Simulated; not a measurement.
# The substitutional impurity Sn_Si in Si (Fd-3m) at charge +1, part 2 of 2

Aim: the structure, spin and electronic states of Sn_Si in Si (Fd-3m) with charge +1. The model is a cell of 54 host atoms with 1 Si taken out and 1 Sn put in.

Plane-wave PAW DFT, r2SCAN; relaxation and single points of a defect supercell at fixed charge in a uniform background.

So far: The starting structure; Relaxation, r2SCAN.

**3. Levels and charges at this geometry**

Level of this step: plane-wave PAW DFT, r2SCAN; single point of a charged defect supercell on the structure relaxed with r2SCAN.

Defect states can disperse in a cell of this size, so the energy is taken again at a 2×2×2 shifted mesh, on the relaxed structure. This run also reports how far each state near the gap is spread, and the spin density at the nuclei.

The sampling is now a 2×2×2 shifted mesh.

File qp1_M1.point/input.yaml:

```yaml
crystal:
  checkpoint: "../qp1_M1.relax.run"
  host: checkpoint
total_charge: 1
basis:
  ecutwfc: 500
  xc_grid: 2
hamiltonian:
  xc: r2scan
kpoints:
  mp_grid: { grid: [2, 2, 2], shift: [0.5, 0.5, 0.5] }
magnetization:
  spin_polarized: true
  initial_magnetization: 1
  spin_locking: { lock_magnetization: hard }
scf:
  occupations: { method: fermi_dirac, width: 0.01 }
  max_iter: 80
output:
  forces: true
  eigenvalues: true
  charged_corrections:
    epsilon: 13.31
    static_epsilon: 13.31
    defect_position: [0.5, 0.5, 0.5]
  eigenstates: { localisation: true }
  populations: true
  efg: {}
  band_densities: [{ bands: [v1, v1] }, { bands: [c1, c1] }]
  write_density: true
  write_potential: true
  volumetric_format: npy
  elf: true
checkpoint:
  read: "../qp1_M1.relax.run"
  write: "../qp1_M1.point.run"
  compress: false
  write_wavefunctions: false
  write_every: 100000
```

Launch:

```sh
$ dft run input.yaml --threads 4 --pin off --max-ram 6594MiB --backend cpu --events-out ev --progress --plain --runs-dir out
```

Numbers of over 12 decimals in the logs are rounded to 6 here.

The log of the run:

```text
[...]
crystal.checkpoint: the structure is that of <dir>, a `relax` run, at its step 6: its result, under r2scan at a charge of 1 e; 54 atoms read, 0 with a starting moment; crystal.structure_sha256 for this input is
Sn: output.efg is read without spin–orbit coupling, which moves field gradients at and beside such atoms by some per cent and up to a factor of two; PAW files take it under magnetization.noncollinear and magnetization.spin_orbit
[...]
Crystal: 54 atoms, lattice volume = 1088.897 Å³
Basis set: ecut = 500 eV, 27581 PW (Γ), exchange–correlation on 180×180×180 points (8 copies of the dense FFT grid, shifted against one another)
Bands: 167, of which v1, the nominal top of the filled ones, is band 113 counted from 1 (112 counted from 0)
Symmetry: 1 space group operations
[...]
k-points: 4 of 8 (time reversal used)
[...]
Stability of the state it starts from, as read at its close in the collinear treatment: not read, because the mixer in use, unlike msr1, does not test its closes by its own steps (another_mixer); its run was given moments
Starting moments: Σ|m| = 1 μB on 54 of 54 sites; this step starts from the density that it was given
[...]
SCF iter  11: F=-39914.476082 eV  HF=-39914.476082 eV  |F-HF|=2.15e-9  |Δ(HF+E_count)|=   2.74e-9  Δρ=4.86e-7 (↑4.49e-7 ↓4.86e-7)  dr2=8.23e-9  dr2_τ=2.34e-11  dr2_m=2.09e-10  M=1.000 μB ∫|m|=1.079 μB  ethr=1.12e-11  ⟨swp⟩=7.9  Hψ=6691  notcnv=0
SCF 1 converged in 11 iterations: F = -39914.476082 eV  dr2 = 8.23e-9
[...]
this state was not tested for a lower state beside it, because the mixer in use, unlike msr1, does not test its closes by its own steps (another_mixer; see scf.mixing.algorithm and scf.lower_state_search)
SCF converged after 11 iterations
Magnetization: 1.0000 μB (113.0000 up, 112.0000 down)
Absolute magnetization: 1.0814 μB (∫|ρ↑−ρ↓|, with the PAW one-centre terms)
[...]
Per-site moments (μB) at R_I (Å): [(0.00678021, 0.970756), (0.00795276, 0.970683), (0.00722719, 0.970981), [... 51 left out ...]
Free energy (F): -39914.476082 eV
[...]
Internal energy: -39914.475510 eV  (E = F + TS)
E sigma→0 (E₀):  -39914.475796 eV
Entropy (-TS):   -0.000573 eV (-0.011 meV/atom)
Fermi energy:    6.051178 (↑ 6.687289, ↓ 5.938144) eV
[...]
--- Forces (eV/Å), atoms counted from 1 ---
  atom   1  Si     0.03890993     0.03454598    -0.10122961
  atom   2  Si    -0.04388681    -0.04205902     0.11377306
  [... 6 atoms left out ...]
  atom   9  Si     0.11583058     0.01473605    -0.22486412
  [... 11 atoms left out ...]
  atom  21  Si     0.02427159     0.09952684    -0.21876355
  [... 3 atoms left out ...]
  atom  25  Si     0.04306699     0.03328176    -0.18179519
  atom  26  Si    -0.04887356    -0.05800438     0.12833588
  atom  27  Si     0.10086760     0.09166402    -0.15294761
  atom  28  Sn    -0.06539988    -0.06767987     0.23183152
  [... 3 atoms left out ...]
  atom  32  Si    -0.00066740    -0.05728484     0.14450994
  [... 1 atom left out ...]
  atom  34  Si    -0.07324270    -0.10853114     0.09498471
  [... 9 atoms left out ...]
  atom  44  Si    -0.05993676    -0.00591192     0.13222976
  [... 1 atom left out ...]
  atom  46  Si    -0.10615282    -0.07543193     0.09748370
  [... 8 atoms left out ...]
  max |Σ_I F_I| component: 3.70e-3 eV/Å
--- PAW observables at the nuclei: V_zz in 10²¹ V/m², potentials from the cell's mean, atoms counted from 1 ---
  [... 16 lines on atoms farther from the defect left out ...]
  atom   9  Si V_zz =    +0.830631   η = 0.5806   by run symmetry: allowed
            electrostatic potential = -1358.222280 V   contact ρ = 12789.238097 e/Å³   contact ρ_s (e/Å³): all electrons +0.029819, valence +0.024362
  [... 22 lines on atoms farther from the defect left out ...]
  atom  21  Si V_zz =    +0.853631   η = 0.5552   by run symmetry: allowed
[...]
atom  25  Si V_zz =    +1.341068   η = 0.1259   by run symmetry: allowed
[...]
atom  26  Si V_zz =    -0.200193   η = 0.5804   by run symmetry: allowed
[...]
atom  27  Si V_zz =    -0.502337   η = 0.8764   by run symmetry: allowed
[...]
atom  28  Sn V_zz =    +3.785778   η = 0.5074   by run symmetry: allowed
[...]
atom  32  Si V_zz =    +0.293947   η = 0.6898   by run symmetry: allowed
[...]
atom  34  Si V_zz =    +0.480699   η = 0.7955   by run symmetry: allowed
[...]
atom  44  Si V_zz =    +0.298396   η = 0.6257   by run symmetry: allowed
[...]
atom  46  Si V_zz =    +0.483106   η = 0.7829   by run symmetry: allowed
[...]
--- Charged-cell corrections in eV (Makov–Payne, q = +1.000 e, ε = 13.310) ---
[...]
E_corr1          = +0.151864  (monopole, q²α_M/2εL)
[...]
--- Band table (eV; the first three rows and the last of 8) ---
[...]
[... further k-points left out ...]
--- Löwdin populations: 54 sites ---
  site symbol       q [e]    m [muB]
     0     Si      3.9454     0.0106
     1     Si      3.9401     0.0142
  [... 6 atoms left out ...]
     8     Si      4.0029     0.0307
  [... 11 atoms left out ...]
    20     Si      4.0028     0.0310
  [... 3 atoms left out ...]
    24     Si      3.9979     0.0457
    25     Si      3.9402     0.0168
    26     Si      4.0075     0.0159
    27     Sn     13.7201     0.0535
  [... 3 atoms left out ...]
    31     Si      3.9383     0.0227
  [... 1 atom left out ...]
    33     Si      3.9395     0.0156
  [... 9 atoms left out ...]
    43     Si      3.9383     0.0227
  [... 1 atom left out ...]
    45     Si      3.9395     0.0156
  [... 8 atoms left out ...]
  spilling = 0.009438 (of n_electrons = 225.000000)
--- Band densities, each state counted as filled ---
  window                                       electrons  max residual (eV)  cut levels
  bands: [v1, v1]                    1.000000 + 1.000000             6.8e-5           0
  bands: [c1, c1]                    1.000000 + 1.000000             2.1e-4           0
```

It took 3.6 min on 4 threads of Arm Neoverse V2, shared host; peak memory 5.5 GiB.

The column dr2 measures how far the density is from self-consistency, as an energy; F and HF (Harris–Foulkes) agree once it is small.

Under r2SCAN at a 2×2×2 shifted mesh the largest force component on this structure is 0.23 eV/Å, so it isn't at rest in these settings.

States next to the filling edge at the first k-point, on the run's own zero (eigenstates.tsv). The participation number counts the atoms that a state is spread over, of 54; bands count from 0.

| spin | band | energy (eV) | occupation | participation | largest share on | share |
| --- | --- | --- | --- | --- | --- | --- |
| down | 105 | 5.190 | 1.00 | 46.9 | Si23 | 0.03 |
| down | 106 | 5.259 | 1.00 | 44.1 | Si19 | 0.04 |
| down | 107 | 5.308 | 1.00 | 41.9 | Si3 | 0.05 |
| down | 108 | 5.419 | 1.00 | 42.6 | Si27 | 0.06 |
| down | 109 | 5.495 | 1.00 | 40.1 | Sn28 | 0.06 |
| down | 110 | 5.588 | 1.00 | 41.4 | Si25 | 0.06 |
| down | 111 | 6.120 | 0.00 | 48.1 | Sn28 | 0.04 |
| down | 112 | 6.243 | 0.00 | 46.0 | Si25 | 0.05 |
| down | 113 | 7.329 | 0.00 | 53.7 | Si5 | 0.02 |
| down | 114 | 7.353 | 0.00 | 53.5 | Si54 | 0.02 |
| down | 115 | 7.366 | 0.00 | 53.2 | Si54 | 0.02 |
| up | 107 | 5.253 | 1.00 | 41.5 | Si3 | 0.05 |
| up | 108 | 5.407 | 1.00 | 43.3 | Si27 | 0.06 |
| up | 109 | 5.449 | 1.00 | 40.9 | Sn28 | 0.06 |
| up | 110 | 5.518 | 1.00 | 42.6 | Si25 | 0.06 |
| up | 111 | 6.071 | 1.00 | 49.3 | Sn28 | 0.04 |
| up | 112 | 6.164 | 1.00 | 48.4 | Si25 | 0.04 |
| up | 113 | 7.314 | 0.00 | 53.6 | Si24 | 0.02 |
| up | 114 | 7.341 | 0.00 | 53.5 | Si54 | 0.02 |
| up | 115 | 7.356 | 0.00 | 53.2 | Si54 | 0.02 |
| up | 116 | 7.637 | 0.00 | 46.4 | Si3 | 0.03 |
| up | 117 | 7.649 | 0.00 | 48.1 | Si19 | 0.03 |

Löwdin populations of the atoms near the centre, and their excess over far atoms of the same element, which can also hold differences between inequivalent host sites (the log counts sites from 0):

| atom | distance from the centre (Å) | electrons | excess |
| --- | --- | --- | --- |
| Sn28 | 0.02 | 13.720 | - |
| Si27 | 2.50 | 4.008 | 0.065 |
| Si9 | 2.52 | 4.003 | 0.061 |
| Si21 | 2.52 | 4.003 | 0.061 |
| Si25 | 2.53 | 3.998 | 0.056 |
| Si32 | 3.86 | 3.938 | -0.004 |
| Si44 | 3.86 | 3.938 | -0.004 |
| Si34 | 3.87 | 3.939 | -0.003 |

The atoms' spheres hold 0.53 of the 1 μB, none over 0.03 μB.

Contact couplings A = (2/3) μ0 ge μB gN μN ρs / (2S h), for each element's most abundant magnetic isotope:

| atom | isotope | distance from the centre (Å) | contact spin density (e/Å³) | A (MHz) |
| --- | --- | --- | --- | --- |
| Sn28 | 119Sn | 0.02 | -0.121 | 30.2 |
| Si25 | 29Si | 2.53 | 0.0576 | -7.6 |
| Si35 | 29Si | 5.93 | 0.0344 | -4.5 |
| Si47 | 29Si | 5.93 | 0.0342 | -4.5 |
| Si21 | 29Si | 2.52 | 0.0306 | -4.0 |
| Si9 | 29Si | 2.52 | 0.0298 | -3.9 |
| Si12 | 29Si | 3.89 | 0.0275 | -3.6 |
| Si24 | 29Si | 3.89 | 0.0275 | -3.6 |
| Si51 | 29Si | 5.93 | 0.0249 | -3.3 |
| Si29 | 29Si | 5.92 | 0.0237 | -3.1 |

Spin density in the ac plane at fractional y = 0.500, through the centre, with atoms of Si and Sn within 0.45 Å of it.

Values in units of 1e-3 e/Å³, 13 rows by 16 columns, each cell a mean:
```
 2.8  2.8  0.3  0.3  0.8  1.0  1.6  0.8  0.5  1.5  1.4  1.4  0.5  0.2  1.6  1.3
 5.6  7.2  1.6  0.0 -0.1  1.4  3.2  1.9  0.5  0.0  1.5  3.4  2.5  0.2 -0.3  1.1
 0.6  0.3  1.3  3.5  0.9  0.0  0.3  0.3  2.7  1.4  0.2  0.4  0.0  1.3  1.3  0.0
 0.0  0.0  2.9  7.9  2.7 -0.1  0.0  0.3  4.7  5.9  1.1  0.0  0.1  3.0  5.5  1.4
 0.9  0.2  0.5  2.2  0.9  1.5  2.5  1.3  0.4  1.8  1.3  0.8  0.3  0.7  2.5  1.6
 4.2  3.8  0.3 -0.3  0.9  5.6  6.2  3.2  0.8 -0.3  1.0  3.9  3.0  0.1 -0.2  1.0
 1.3  1.9  0.6  0.6  0.1  1.4  1.7  1.6  3.1  1.2  0.2  1.0  1.2  0.6  0.6  0.1
 0.0 -0.1  1.2  4.9  1.9  0.0  0.0  0.9  4.9  6.7  2.0  0.0 -0.1  2.4  4.6  1.2
 0.1  0.0  0.4  2.9  2.2  0.2  0.0  0.5  5.8 10.0  3.2  0.1  0.0  0.9  3.1  1.5
 2.2  2.1  0.4 -0.1  0.3  1.9  2.8  0.9  0.2  1.4  1.7  3.0  2.4  0.4  0.0  0.7
 1.6  2.4  0.7  0.1  0.0  1.2  2.6  1.4  0.3 -0.2  1.5  4.6  4.0  0.8  0.0  0.0
 0.0 -0.1  0.9  3.5  1.2  0.0 -0.1  0.7  5.1  2.3  0.1  0.4 -0.4  3.5  6.7  1.3
 0.0  0.0  0.7  4.1  2.8  0.1  0.0  0.6  5.5  6.6  1.2  0.0  0.0  3.5  9.3  3.3
```
Columns run along a (11.5 Å), rows up along c (11.5 Å). Atoms in or near the plane, at fractional coordinates: Si at (0.17, 0.17), Si at (0.16, 0.50), Si at (0.16, 0.84), Si at (0.50, 0.17), Sn at (0.50, 0.50), Si at (0.50, 0.84), Si at (0.84, 0.17), Si at (0.84, 0.50), Si at (0.83, 0.83).

ELF in the ac plane at fractional y = 0.500, through the centre, with atoms of Si and Sn within 0.45 Å of it. It is the smooth field of the valence electrons, not physical close to the nuclei.

Values, 13 rows by 16 columns, each cell a mean:
```
0.72 0.55 0.61 0.73 0.55 0.70 0.62 0.54 0.75 0.61 0.63 0.68 0.49 0.69 0.68 0.56
0.81 0.77 0.40 0.79 0.77 0.72 0.87 0.44 0.65 0.84 0.67 0.87 0.60 0.51 0.86 0.69
0.30 0.49 0.44 0.46 0.59 0.32 0.46 0.45 0.43 0.58 0.39 0.37 0.50 0.43 0.52 0.52
0.10 0.13 0.60 0.87 0.68 0.19 0.06 0.33 0.79 0.84 0.43 0.07 0.21 0.72 0.88 0.58
0.53 0.35 0.55 0.67 0.62 0.57 0.32 0.33 0.62 0.66 0.59 0.51 0.34 0.60 0.68 0.61
0.85 0.74 0.53 0.86 0.68 0.75 0.42 0.20 0.36 0.70 0.66 0.87 0.63 0.62 0.86 0.64
0.52 0.66 0.35 0.45 0.64 0.44 0.39 0.12 0.04 0.34 0.48 0.54 0.56 0.34 0.57 0.63
0.10 0.21 0.61 0.80 0.63 0.16 0.13 0.31 0.31 0.36 0.29 0.08 0.30 0.72 0.79 0.52
0.34 0.18 0.44 0.74 0.73 0.44 0.20 0.27 0.62 0.74 0.54 0.22 0.21 0.57 0.77 0.67
0.82 0.68 0.62 0.82 0.59 0.76 0.78 0.54 0.78 0.68 0.63 0.79 0.57 0.74 0.77 0.57
0.69 0.76 0.35 0.62 0.77 0.62 0.81 0.42 0.51 0.81 0.64 0.79 0.61 0.40 0.74 0.69
0.17 0.34 0.53 0.61 0.57 0.21 0.26 0.49 0.58 0.61 0.36 0.23 0.43 0.54 0.62 0.49
0.19 0.10 0.46 0.83 0.78 0.31 0.09 0.30 0.76 0.84 0.46 0.11 0.16 0.62 0.86 0.66
```
Columns run along a (11.5 Å), rows up along c (11.5 Å). Atoms in or near the plane, at fractional coordinates: Si at (0.17, 0.17), Si at (0.16, 0.50), Si at (0.16, 0.84), Si at (0.50, 0.17), Sn at (0.50, 0.50), Si at (0.50, 0.84), Si at (0.84, 0.17), Si at (0.84, 0.50), Si at (0.83, 0.83).

Electrostatic potential energy in the ac plane at fractional y = 0.500, through the centre, with atoms of Si and Sn within 0.45 Å of it. With pseudopotentials it is smooth inside the atoms' cores, unlike the true potential.

Ten even steps from '0' (-53 eV) to '9' (10 eV), each cell a mean:
```
99999998778999999876789999998778
89877888767898778886689887888767
88742368888887323788888862258888
99840015899997300269999861004899
99973003799999620158999985102699
99998656899999986568999998755789
99999988999999999889999999988899
99999988899999999988999999998889
99999987789999999987789999998778
89877888778987778887788887888767
88742368888986897788888863257888
99840016899987899878999961003799
99973003799998789977999985101689
99998656899999877767999999755789
99999988999999998888999999998899
99999998899999999989999999998889
99999997778999999987899999998778
89887898767898788987789987888767
88842368888887324788788863258888
99840015899997200279999861003799
99973003799998620158999985101689
99998655899999975468999998755789
99999988999999999889999999988899
99999998899999999888999999998889
```
Columns run along a (11.5 Å; values clipped at the 3rd and 97th percentile), rows up along c (11.5 Å). Atoms in or near the plane, at fractional coordinates: Si at (0.17, 0.17), Si at (0.16, 0.50), Si at (0.16, 0.84), Si at (0.50, 0.17), Sn at (0.50, 0.50), Si at (0.50, 0.84), Si at (0.84, 0.17), Si at (0.84, 0.50), Si at (0.83, 0.83).

From the caveats of place-levels on the r2SCAN run of this state at a 2×2×2 shifted mesh, each cut to its opening words:

- charge +1 (1 μB): how wide its charge is, is not read beside other atoms or cores, and a band state would take no correction
- charge +1 (1 μB): a band-filling correction moves a carrier to the host's band edge, which changes its energy by -0.297 eV
- charge +1 (1 μB): its alignment with the host at atomic sites is doubtful: the mean over the far sites moves by +0.0595 eV from their farther parts to their nearer, more than [...]
- charge +1 (1 μB): its moments are held at its close (magnetization.spin_locking), by a field of 0.113 eV a Bohr magneton, and its energy and levels are of the state that this [...]
- charge +1 (1 μB): flagged: stability check not made

**4. What came out**

* charge: +1
* total moment: 1.00 μB, locked in the input
* energy gained in the first finished relaxation of this state as set up: 2.61 eV, from the randomly displaced start
* largest displacement from the ideal sites: 0.17 Å
* neighbours of Sn28: Si 2.51, Si 2.51, Si 2.51, Si 2.54, Si 3.87, Si 3.87, Si 3.87, Si 3.87, Si 3.88, Si 3.88, Si 3.88, Si 3.88, Si 3.88, Si 3.88 Å
* move of Sn28 off its site: 0.02 Å
* states at the filling edge: highest filled above lowest empty

In words: At charge +1 the cell relaxes by 2.61 eV from its start (a figure that depends in part on that start) in its first finished relaxation; after the last one (r2SCAN) atoms stand up to 0.17 Å from the ideal sites. place-levels (r2SCAN) holds charge +1 at 1 μB, and puts (+1/0) at 0.00 eV (with band filling) above the valence top, with a gap of 0.77 eV. The energy fell by 2.607 eV from the randomly displaced start; against the sites as typed, Si25 ends farthest off, by 0.17 Å, once the mean shift is taken out. Under r2SCAN at a 2×2×2 shifted mesh, the highest filled level lies above the lowest empty one, over k-points or spin channels, under a smearing of 0.01 eV. Under r2SCAN at a 2×2×2 shifted mesh, the place-levels run that reads this state adds a band-filling term of -0.30 eV, which it does where it finds carriers beyond a band edge of the host. Under r2SCAN the spin or a carrier reads as spread out; as far as it is, those hyperfine couplings shrink as the cell grows and aren't those of a centre alone. What this leaves open: r2SCAN makes the gap too small and tends to spread out bound carriers; spin–orbit coupling, which can matter with heavy atoms, is left out; force components of up to 0.23 eV/Å remain in a run at the final settings.

[Logs are printed without paths, hosts, clocks, repeated set-up lines and the standing remarks that a program may print on its own settings, such as how far it seeks lower states.]

[Hosts, paths, dates, database ids (printed as entryN), source tags and the programs' standing remarks are cut or masked in the printed files.]

[A defect's name tells the site on which it was built; relaxed atoms can leave that site.]

[For some hosts the program warned that the k-mesh of the response run may be too coarse for force constants and the static dielectric constant; such warnings are not shown here.]
